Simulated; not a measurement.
**A hole started on a pair of O atoms pulled together in HfO2 (P2_1/c)**

Aim: find out whether an added hole stays on a pair of O atoms pulled together in HfO2 (P2_1/c) by distorting the lattice there, how its energy compares with the band edge, and how the answer depends on the level of theory. The model is a cell of 96 host atoms.

Main program and level: unnamed code; plane-wave PAW DFT, PBE0 form with 0.202 exact exchange; relaxation of all atoms of a supercell at fixed charge in a uniform background; PAW set soft_1.

In doubt: the hybrid run may have settled on a false gap or state (step 2), so the values of those runs are not to be relied on.

**1. The starting structure**

The cell holds 96 atoms: 32 Hf and 64 O. Its edges and angles: a = 10.192 Å, b = 10.355 Å, c = 10.542 Å, α = 90.0°, β = 99.6°, γ = 90.0°. It derives from HfO2 (space group P2_1/c). Nearest the centre at fractional (0.656, 0.605, 0.465): O91 at 1.08 Å, O84 at 1.08 Å, Hf73 at 1.72 Å, Hf88 at 1.74 Å, O53 at 2.52 Å, O78 at 2.66 Å, Hf50 at 2.67 Å, O93 at 2.74 Å. The cell carries charge +1.

Screening for the image-charge correction: ε∞ = principal values (4.69, 5.07, 5.10), ε0 = principal values (14.94, 18.84, 20.97), computed on the host (DFPT, PBEsol).

The cell's shortest repeat is 10.2 Å.

The centre named in tables marks the trial (a pair of O atoms pulled together), and distances without another origin count from it. The distances above are those of the displaced start.

**2. Relaxation with the hole, PBE0 (α = 0.202)**

A share of exact exchange removes much of the self-interaction that would spread the carrier over the cell. Its share α is set to 1/ε∞ of the host. A carrier doesn't trap itself from the perfect lattice, where equivalent sites compete, so the atoms around the trial site start displaced and the spin starts there. The total moment is locked to that of one carrier.

File qp1_M1_trap.hrelax/input.yaml:

```yaml
crystal:
  lattice:
    - [10.19212579, 0.0, -0.00329993]
    - [0.0, 10.35505966, 0.0]
    - [-1.75635781, 0.0, 10.39467484]
  atoms:
    - { symbol: Hf, position: [0.138577, 0.228511, 0.354094] }
    - { symbol: Hf, position: [0.361423, 0.478511, 0.395906] }
[... 2 atom lines left out ...]
    - { symbol: O, position: [0.223566, 0.370898, 0.490011] }
[... 4 atom lines left out ...]
    - { symbol: O, position: [0.464353, 0.418733, 0.079609] }
    - { symbol: O, position: [0.464353, 0.331267, 0.329609] }
[... 10 atom lines left out ...]
    - { symbol: O, position: [0.464353, 0.418733, 0.579609] }
[... 3 atom lines left out ...]
    - { symbol: Hf, position: [0.361423, 0.978511, 0.395906] }
    - { symbol: Hf, position: [0.361423, 0.771489, 0.145906] }
[... 2 atom lines left out ...]
    - { symbol: O, position: [0.276434, 0.620898, 0.259989] }
[... 4 atom lines left out ...]
    - { symbol: O, position: [0.464353, 0.831267, 0.329609] }
    - { symbol: O, position: [0.035647, 0.581267, 0.420391] }
[... 2 atom lines left out ...]
    - { symbol: Hf, position: [0.361423, 0.771489, 0.645906] }
    - { symbol: Hf, position: [0.138577, 0.521489, 0.604094] }
[... 2 atom lines left out ...]
    - { symbol: O, position: [0.276434, 0.629102, 0.509989] }
[... 1 atom line left out ...]
    - { symbol: O, position: [0.035647, 0.668733, 0.670391] }
    - { symbol: O, position: [0.464353, 0.918733, 0.579609] }
[... 2 atom lines left out ...]
    - { symbol: Hf, position: [0.638577, 0.228511, 0.354094] }
    - { symbol: Hf, position: [0.861423, 0.478511, 0.395906] }
[... 2 atom lines left out ...]
    - { symbol: O, position: [0.723566, 0.370898, 0.490011] }
[... 2 atom lines left out ...]
    - { symbol: O, position: [0.723566, 0.379102, 0.240011] }
[... 2 atom lines left out ...]
    - { symbol: O, position: [0.964353, 0.331267, 0.329609] }
    - { symbol: O, position: [0.535647, 0.081267, 0.420391] }
[... 1 atom line left out ...]
    - { symbol: Hf, position: [0.861423, 0.478511, 0.895906] }
    - { symbol: Hf, position: [0.861423, 0.271489, 0.645906] }
    - { symbol: Hf, position: [0.638577, 0.021489, 0.604094] }
[... 2 atom lines left out ...]
    - { symbol: O, position: [0.776434, 0.129102, 0.509989] }
    - { symbol: O, position: [0.723566, 0.379102, 0.740011] }
[... 1 atom line left out ...]
    - { symbol: O, position: [0.964353, 0.418733, 0.579609] }
[... 2 atom lines left out ...]
    - { symbol: Hf, position: [0.638577, 0.728511, 0.354094] }
    - { symbol: Hf, position: [0.861423, 0.978511, 0.395906] }
    - { symbol: Hf, position: [0.861423, 0.771489, 0.145906] }
    - { symbol: Hf, position: [0.638577, 0.521489, 0.104094] }
    - { symbol: O, position: [0.723566, 0.870898, 0.490011] }
    - { symbol: O, position: [0.776434, 0.620898, 0.259989] }
[... 1 atom line left out ...]
    - { symbol: O, position: [0.723566, 0.879102, 0.240011] }
    - { symbol: O, position: [0.535647, 0.668733, 0.170391] }
[... 1 atom line left out ...]
    - { symbol: O, position: [0.964353, 0.831267, 0.329609] }
    - { symbol: O, position: [0.553553, 0.584551, 0.426939], spin: 0.5 }
    - { symbol: Hf, position: [0.638577, 0.728511, 0.854094] }
[... 1 atom line left out ...]
    - { symbol: Hf, position: [0.861423, 0.771489, 0.645906] }
    - { symbol: Hf, position: [0.638577, 0.521489, 0.604094] }
[... 1 atom line left out ...]
    - { symbol: O, position: [0.776434, 0.620898, 0.759989] }
    - { symbol: O, position: [0.758528, 0.625818, 0.503442], spin: 0.5 }
    - { symbol: O, position: [0.723566, 0.879102, 0.740011] }
    - { symbol: O, position: [0.535647, 0.668733, 0.670391] }
    - { symbol: O, position: [0.964353, 0.918733, 0.579609] }
[... 1 atom line left out ...]
    - { symbol: O, position: [0.535647, 0.581267, 0.920391] }
  host:
    repeats: [2, 2, 2]
    atoms:
      - { symbol: Hf, position: [0.277155, 0.457022, 0.708187] }
      - { symbol: Hf, position: [0.722845, 0.957022, 0.791813] }
      # ... 10 more atoms of the perfect host
total_charge: 1
basis:
  ecutwfc: 420
  xc_grid: 2
hamiltonian:
  xc: { preset: pbe0, exx: 0.202 }
  pseudopotentials: { kind: paw, paw: { folder: soft_1 } }
kpoints:
  mp_grid: { grid: [1, 1, 1] }
magnetization:
  spin_polarized: true
  initial_magnetization: 1
  spin_locking: { lock_magnetization: hard }
scf:
  occupations: { method: fixed }
  max_iter: 80
output:
  forces: true
  charged_corrections:
    epsilon: [[5.04, 0.0, 0.14], [0.0, 5.07, 0.0], [0.14, 0.0, 4.75]]
    static_epsilon: [[20.65, 0.0, 1.35], [0.0, 18.84, 0.0], [1.35, 0.0, 15.26]]
    defect_position: [0.656041, 0.605185, 0.46519]
relax:
  f_tol: 0.03
  max_steps: 45
  random_displacement: { amplitude: 0.02, seed: 8205 }
checkpoint:
  write: "../qp1_M1_trap.hrelax.run"
  compress: false
  write_wavefunctions: true
  write_every: 100000
```

Command:

```console
dft run input.yaml --threads 32 --pin off --max-ram 84787MiB --backend cuda --events-out ev --progress --plain --runs-dir out --max-vram 78GiB
```

Numbers of over 12 decimals in the logs are rounded to 6 here.

The program printed:

```text
[... repeated set-up lines and file paths are left out, and long positions are rounded to six places ...]
Engine: dft, aarch64-unknown-linux-gnu
Pseudopotentials: kind: paw
Pseudopotential: Hf, paw, valence charge 26, recommended cutoff 420 eV (normal), soft_1/Hf.paw
Pseudopotential: O, paw, valence charge 6, recommended cutoff 420 eV (normal), soft_1/O.paw
Functional definition: unnamed
  parameter a_1 = 0.202
  exchange = (1 - a_1)*pbe_x + a_1*exact_x
  correlation = pbe_c
davidson cushion auto → on  (no smearing: the cushion is to keep the highest requested band from converging to the state above it; pin scf.eigensolver.cushion to override)
[...]
Crystal: 96 atoms, lattice volume = 1096.995 Å³
Basis set: ecut = 420 eV, 21487 PW (Γ), exchange–correlation on 144×144×144 points (8 copies of the dense FFT grid, shifted against one another)
Bands: 730, of which v1, the nominal top of the filled ones, is band 608 counted from 1 (607 counted from 0)
Symmetry: 1 space group operations
k-points: 1
Non-local potential: Hf, projectors of the file, l = 0: 3, l = 1: 2, l = 2: 2, l = 3: 3
Non-local potential: O, projectors of the file, l = 0: 2, l = 1: 2, l = 2: 1
PAW form: soft (Blöchl's): semilocal exchange-correlation on the pseudo side does not see the compensation charge
PAW frozen core: Hf, regenerated for the run's functional, and the local potential with it (the file was generated under x = pbe(κ = 0.804, μ = 0.219515), c = pbe(β = 0.066725))
PAW frozen core: O, regenerated for the run's functional, and the local potential with it (the file was generated under x = pbe(κ = 0.804, μ = 0.219515), c = pbe(β = 0.066725))
PAW one-centre angular grid: Hf, 590 points (default); XC on 64 Gauss nodes
PAW one-centre angular grid: O, 110 points (default); XC on 64 Gauss nodes
Initial density: superposition of atomic densities (chi_scale 0.1, normalization cell, long waves kept (reshape's long-wave potential 0.04 eV rms))
Starting moments: Σ|m| = 1 μB on 2 of 96 sites
Initial wavefunctions: pseudopotential atomic-orbital guess
[...]
Functional: x = pbe(κ = 0.804, μ = 0.219515), c = pbe(β = 0.066725), warm-up for x = 0.798 pbe(κ = 0.804, μ = 0.219515) + 0.202 exact, c = pbe(β = 0.066725)
iter 1 solved again at ethr=6.11e-3 eV; its pass at ethr=1.00e-1 eV (dr2=7.42e1 eV) is discarded
SCF iter   1: F=—  HF=-539636.403392 eV  |Δ(HF+E_count)|=         —  Δρ=4.59e-2 (↑4.54e-2 ↓4.59e-2)  dr2=7.65e1  dr2_m=3.14e-1  M=1.000 μB ∫|m|=1.226 μB  Hψ=9379  reapply=2
preconditioner: auto → none  [insulator: Δε(μ)=0.098 eV  Ē_g=19.277 eV  n_scr=410 (ndim 8)  ℏωp=38.0 eV  f_vac=0.007]
SCF iter   2: F=—  HF=-539615.059714 eV  |Δ(HF+E_count)|=    2.13e1  Δρ=2.58e-2 (↑2.58e-2 ↓2.57e-2)  dr2=2.10e1  dr2_m=1.43e-1  M=1.000 μB ∫|m|=1.173 μB  Hψ=3458
[...]
SCF iter  21: F=-539611.901067 eV  HF=-539611.901067 eV  |Δ(HF+E_count)|=   4.66e-9  Δρ=1.75e-6 (↑1.43e-6 ↓1.75e-6)  dr2=2.89e-8  dr2_m=1.81e-8  M=1.000 μB ∫|m|=1.233 μB sched 1.08e-11)  Hψ=3464
SCF 1 converged in 21 iterations: F = -539611.901067 eV  dr2 = 2.89e-8
  greatest PAW one-centre occupation: 0.999 electrons in one spin orbital (limit 2), on the Hf atom at site 75 (counted from 0), in its partial waves of l = 0
the semilocal start has a gap of 0.070 eV: under exact exchange another state, often on complex orbitals, can lie lower than the one that it leads to. A single point with scf.lower_state_search: full and scf.eigensolver.gamma_real: false can look for it
[...]
Starting moments: Σ|m| = 1 μB on 2 of 96 sites; this step starts from the density that it was given
[...]
Exchange kernel: α = 0.2020, full range, Wigner–Seitz truncation, v(0) = 3649.5467 eV·Å³, q-mesh 1×1×1, nearest image of the exchange supercell L = 10.19 Å, pair-density grid 50×50×50, without the augmentation charges, whose exchange is taken in its separable [...]
Frozen-core exchange: fock
[...]
SCF 2 stopped early in 7 iterations: F = -539559.246481 eV  dr2 = 8.63e-5
[...]
hybrid outer 1: dexx = +4.220e-1 eV, tail = 7.38e-3 eV
[...]
hybrid outer 3: dexx = +1.154e-5 eV, tail = 8.32e-7 eV, Δε = 7.51e-4 eV (about 6.14e-4 eV left of the loop's levels), ΔF = 3.46e-3 eV/Å (tail 1.09e-2)
[...]
hybrid outer 5: dexx = +6.160e-10 eV, tail = 1.08e-8 eV, Δε = 5.82e-6 eV (about 6.64e-5 eV left of the loop's levels), ΔF = 2.07e-5 eV/Å (tail 6.25e-4)
[...]
SCF 9 converged in 5 iterations: F = -539560.205969 eV  dr2 = 1.35e-6
[...]
SCF 11 converged in 10 iterations: F = -539560.345076 eV  dr2 = 3.37e-7
[...]
relax step   3: F+E_penalty+E_count = -539560.34482903 eV  Δ(F+E_penalty+E_count) = -1.389e-1 eV  max|allowed force component| = 2.645e-1 eV/Å  Δτ_max = 0.0640 Å  (24 SCF iters, dr2 threshold 5.68e-5 eV, accepted)
[... the SCF cycles and remarks between the steps are left out from here to the last step ...]
relax step   4: F+E_penalty+E_count = -539560.12106680 eV  Δ(F+E_penalty+E_count) = +2.238e-1 eV  max|allowed force component| = 8.417e-1 eV/Å  Δτ_max = 0.0439 Å  (23 SCF iters, dr2 threshold 4.37e-6 eV, rejected (line search))
[...]
hybrid outer 3: dexx = +5.339e-5 eV, tail = 1.46e-6 eV, Δε = 2.26e-3 eV (about 4.83e-4 eV left of the loop's levels), ΔF = 1.11e-2 eV/Å (tail 7.27e-2)
[...]
hybrid outer 1: dexx = +8.939e0 eV, tail = 1.49e-1 eV
[...]
SCF 24 converged in 3 iterations: F = -539559.952546 eV  dr2 = 4.77e-10
[...]
hybrid outer 2: dexx = +1.959e-5 eV, tail = 6.80e-6 eV, Δε = 5.78e-4 eV (about 7.02e-5 eV left of the loop's levels), ΔF = 9.30e-2 eV/Å (tail 1.37e-1)
[...]
hybrid outer 1: dexx = +1.274e-2 eV, tail = 1.24e-4 eV
[...]
SCF iter   3: F=-539560.406493 eV  HF=-539560.406493 eV  |Δ(HF+E_count)|=  4.66e-10  Δρ=1.06e-7 (↑9.99e-8 ↓1.06e-7)  dr2=9.64e-11  dr2_m=7.83e-11  M=1.000 μB ∫|m|=1.412 μB sched 1.00e-12)  Hψ=3286
SCF 30 converged in 3 iterations: F = -539560.406493 eV  dr2 = 9.64e-11
[...]
hybrid outer 3: dexx = +2.181e-9 eV, tail = 6.66e-10 eV, Δε = 1.15e-5 eV (about 1.45e-6 eV left of the loop's levels), ΔF = 1.65e-3 eV/Å (tail 8.87e-4)
the filled states extend beyond the cell (their overlap across the Brillouin zone is 0.000, against 0 in a metal and nearly 1 for localised states). With one k-point a hybrid's gap, moments and forces can then be wrong. [...]
[...]
relax step   8: F+E_penalty+E_count = -539560.40649327 eV  Δ(F+E_penalty+E_count) = -2.473e-4 eV  max|allowed force component| = 9.092e-3 eV/Å  Δτ_max = 0.0031 Å  (14 SCF iters, accepted)
hybrid SCF converged: 3 outer / 14 inner (+0 warm-up), last move |dexx| = 2.18e-9 eV, tail = 6.66e-10 eV
Magnetization: 1.0000 μB (608.0000 up, 607.0000 down)
Absolute magnetization: 1.4180 μB (∫|ρ↑−ρ↓|, with the PAW one-centre terms)
Spin contamination: 0.0060 ħ² per cell (⟨S²⟩ above its minimum at these occupations)
Per-site moments (μB) at R_I (Å): [(-8.14255011005699e-5, 0.840639), (-0.00299812, 0.845894), (-0.0029947, 0.845907), [... 6 left out ...]
Free energy (F): -539560.406493 eV
Harris-Foulkes:  -539560.406493 eV  (|F-HF|=3.49e-10)
Internal energy: -539560.406493 eV  (E = F + TS)
E sigma→0 (E₀):  -539560.406493 eV
Fermi energy:    11.924483 (↑ 11.924483, ↓ 11.917556) eV
--- Per-component energies (eV) ---
  E_band       = -4084.048522
  E_kinetic    = 23748.002656
  E_local      = -235434.269393  (includes V_loc(G=0)·N_el)
  E_nonlocal   = 4996.175252
  E_hartree    = 111938.564399
  E_xc         = -10651.313885
  E_vxc        = -11387.663063  (∫ρ·V_xc dr)
  E_exx        = -4403.176275  (= α·E_x^exact, valence–valence)
  E_paw        = -254499.036542  (= ΣΔE_a)
  E_vpaw       = -1077.121504  (= ΣTr[D̂ρ^β])
  E_aug_tail   = 0.051486  (compensation charges beyond the density's cutoff)
  E_ewald      = -175283.137419
  E_core_change = 27.733228  (= ΣΔE_core)
  E_smearing   = -0.000000  (= −TS)
  E_closure    = -0.000000  (closes the sum)
  E_deformation_potential = 22.405255  (in the stress; not in F)
  Σ components = -539560.406493   (vs F -539560.406493, Δ=0.00e0)
--- Forces (eV/Å), atoms counted from 1 ---
  atom   1  Hf     0.00802769     0.00038711     0.00246912
  atom   2  Hf     0.00591636    -0.00274926     0.00293575
  [... 4 atoms left out ...]
  [... 90 more lines of this table ...]
  max |Σ_I F_I| component: 5.37e-5 eV/Å
--- Charged-cell corrections in eV (Makov–Payne, q = +1.000 e, ε = [[20.650, 0.000, 1.350], [0.000, 18.840, 0.000], [1.350, 0.000, 15.260]]) ---
  F (periodic)     = -539560.406493  (uncorrected; the corrections below are reported, never added to it)
  E_corr1          = +0.108893  (monopole, q²α_M/2ε̄L, of the cell on which ε is isotropic)
  F Makov-Payne    = -539560.297601  (F + E_corr1; no measured alignment; for a localised charge, not one spread in a band: unchecked)
  no potential alignment in this run, which stands beside a crystal: run the host's input off dft write-host-input, and read the two finished runs by dft place-levels (neither reads a slab, a wire or a sheet, whose cell leaves a vacuum)
--- Band table (eV) ---
  k-point 0 ↑: bands = ["-50.5147", "-50.5087", "-50.5087", "-50.5066", "-50.5066", "-50.5060", "-50.5060", "-50.5050", "-50.4992", [... rest cut ...]
  k-point 0 ↓: bands = ["-50.5187", "-50.5129", "-50.5128", "-50.5108", "-50.5107", "-50.5102", "-50.5102", "-50.5091", "-50.5034", [... rest cut ...]
  guard bands above this table: 67 of the run's 730 bands. The solve was not asked for them (output.publish_guard_bands: true or output.eigenvalues: true publishes all)
--- Relaxed structure (8 steps of the walk, 6 accepted, 0 SCFs on fresh bases) ---
  F+E_penalty+E_count = -539560.40649327 eV   max|allowed force component| = 9.092e-3 eV/Å
  atoms:
    - { symbol: Hf, position: [0.137723, 0.228898, 0.354424] }
    - { symbol: Hf, position: [0.360337, 0.479404, 0.396410] }
    [... 4 atoms left out ...]
  [... 90 more lines of this table ...]
```

The job ended after 1.8 min (1 × NVIDIA GB200 with 32 threads of Arm Neoverse V2, shared host; peak memory 2.9 GiB; 6.4 min of CPU time).

Step by step:

```csv
step,energy less that of the first step (eV),largest force component (eV/Å)
1,0.0000,4.8512
2,-0.9754,0.9536
3,-1.1143,0.2645
4,-0.8905,0.8417
5,-1.1666,0.1401
6,-0.7220,1.0949
7,-1.1757,0.0073
8,-1.1760,0.0091
```

Relaxation steps 4, 6 were tried and not accepted.

The atoms that moved most (Å, from the sites as typed, ahead of the random displacement, the mean shift of all atoms taken out):

```csv
atom,dx,dy,dz,length
O84,-0.189,-0.006,-0.055,0.197
O91,0.167,0.035,0.060,0.181
O10,0.018,-0.029,-0.013,0.036
O35,0.018,0.029,-0.013,0.036
O46,0.018,-0.029,-0.013,0.036
O69,-0.018,-0.029,0.013,0.036
O57,-0.018,-0.029,0.013,0.036
O22,0.018,-0.029,-0.012,0.036
```

The moves above count from the input, in which the atoms at the trial site were already displaced.

The atoms nearest to the centre after the run:

```csv
atom,distance (Å)
O91,1.257
O84,1.270
Hf73,1.731
Hf88,1.739
O53,2.521
O78,2.667
Hf50,2.680
O93,2.753
```

The sizes of the moments in the atoms' spheres add to about 1.2 μB, shared by about 18 atoms in effect: the carrier has spread out.

**3. The states that it is compared with**

Its energy has a meaning only beside the cell without the carrier and the carrier left in the undistorted cell, under the same functional.

Times on 1 × NVIDIA GB200 with 32 threads of Arm Neoverse V2, shared host:

```
charge                     start                          kind  largest moment on one atom (μB)  time
     0               ideal sites                    relaxation                                -  27 s
    +1  the relaxed neutral cell  single point, state in doubt                             0.03  19 s
```

(Continued in part 2 of 2.)

[Logs are printed without paths, hosts, clocks, repeated set-up lines and the standing remarks that a program may print on its own settings, such as how far it seeks lower states.]

[Hosts, paths, dates, database ids (printed as entryN), source tags and the programs' standing remarks are cut or masked in the printed files.]

[For some hosts the program warned that the k-mesh of the response run may be too coarse for force constants and the static dielectric constant; such warnings are not shown here.]
